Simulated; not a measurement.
## PtS2 (P-3m1): optical mode 2 Eu against strain, fitted and tested on a withheld row

System: PtS2 (P-3m1), 2 S and 1 Pt in the cell. From the study “PtS2 (P-3m1): modes against biaxial strain in the (0001) plane, that of a and b”.

Method: DFT PBE+D3(BJ), scalar-relativistic, plane waves, PAW; PAW set soft_1. Settings shared by all rows: cutoff 420 eV. These are harmonic frequencies at zero temperature: anharmonic shifts, linewidths and thermal expansion are left out. Spin-orbit coupling is left out, which can matter for the heavy elements here. Only the zone centre was solved, so an instability at another wavevector cannot show here.

Optical modes are counted from below at rest and tracked from member to member by their patterns, and modes that stay within 0.3 cm⁻¹ of each other stand once; labels, where given, are those at rest; the edges not held and the atoms are relaxed in each cell.

Results; the value marked ? is withheld:

```csv
strain (%),optical mode 2 Eu (cm⁻¹)
-4,326.17
-3,321.19
-2,315.75
-1,309.75
0,303.11
1,296.25
2,288.23
3,?
4,272.17
```

**Question.** Fit the rows given and predict the optical mode 2 Eu at strain = 3 %.

**Law.** A mode that keeps its pattern shifts smoothly with strain, linearly at first; a cubic holds the slope and its change. In symbols, ω = c0 + c1 x + c2 x² + c3 x³, x in %, with optical mode 2 Eu in cm⁻¹.

**Fit.** Least squares on 8 rows gives c0 = 303.121, c1 = -6.8594, c2 = -0.24981 and c3 = 0.0069192.

```csv
strain (%),computed,fit,computed − fit
-4,326.17,326.119,0.051
-3,321.19,321.264,-0.074
-2,315.75,315.785,-0.035
-1,309.75,309.724,0.026
0,303.11,303.121,-0.011
1,296.25,296.019,0.231
2,288.23,288.458,-0.228
4,272.17,272.129,0.041
```

At zero strain the mode shifts by -6.86 cm⁻¹, or -2.26 %, for each percent of strain.

**Prediction.** At strain = 3 % the law predicts 280.481 cm⁻¹. The computed value is 279.50 cm⁻¹, 0.981 below the prediction (0.3 % of it). The row lies between fitted rows, so this is an interpolation. The miss is 8.1 times the rms residual of the fit, 0.121.

So the prediction fails: the law follows the fitted rows but not this one.

Measured cost of this study's runs, whether or not they are used above (PBE+D3(BJ), PtS2, 3 atoms, cutoff 420 eV), all on 4 threads of Arm Neoverse V1, shared host:

| run | k-mesh | runs | wall time |
| --- | --- | --- | --- |
| cell relaxation | 6×6×4 | 1 | 2.9 s |
| cell relaxation | 12×12×8 | 10 | 4.8 to 15 s each |
| DFPT phonons | 12×12×8 | 9 | 32 to 38 s each |

[Logs are printed without paths, hosts, clocks, repeated set-up lines and the standing remarks that a program may print on its own settings, such as how far it seeks lower states.]

[Hosts, paths, dates, database ids (printed as entryN), source tags and the programs' standing remarks are cut or masked in the printed files.]
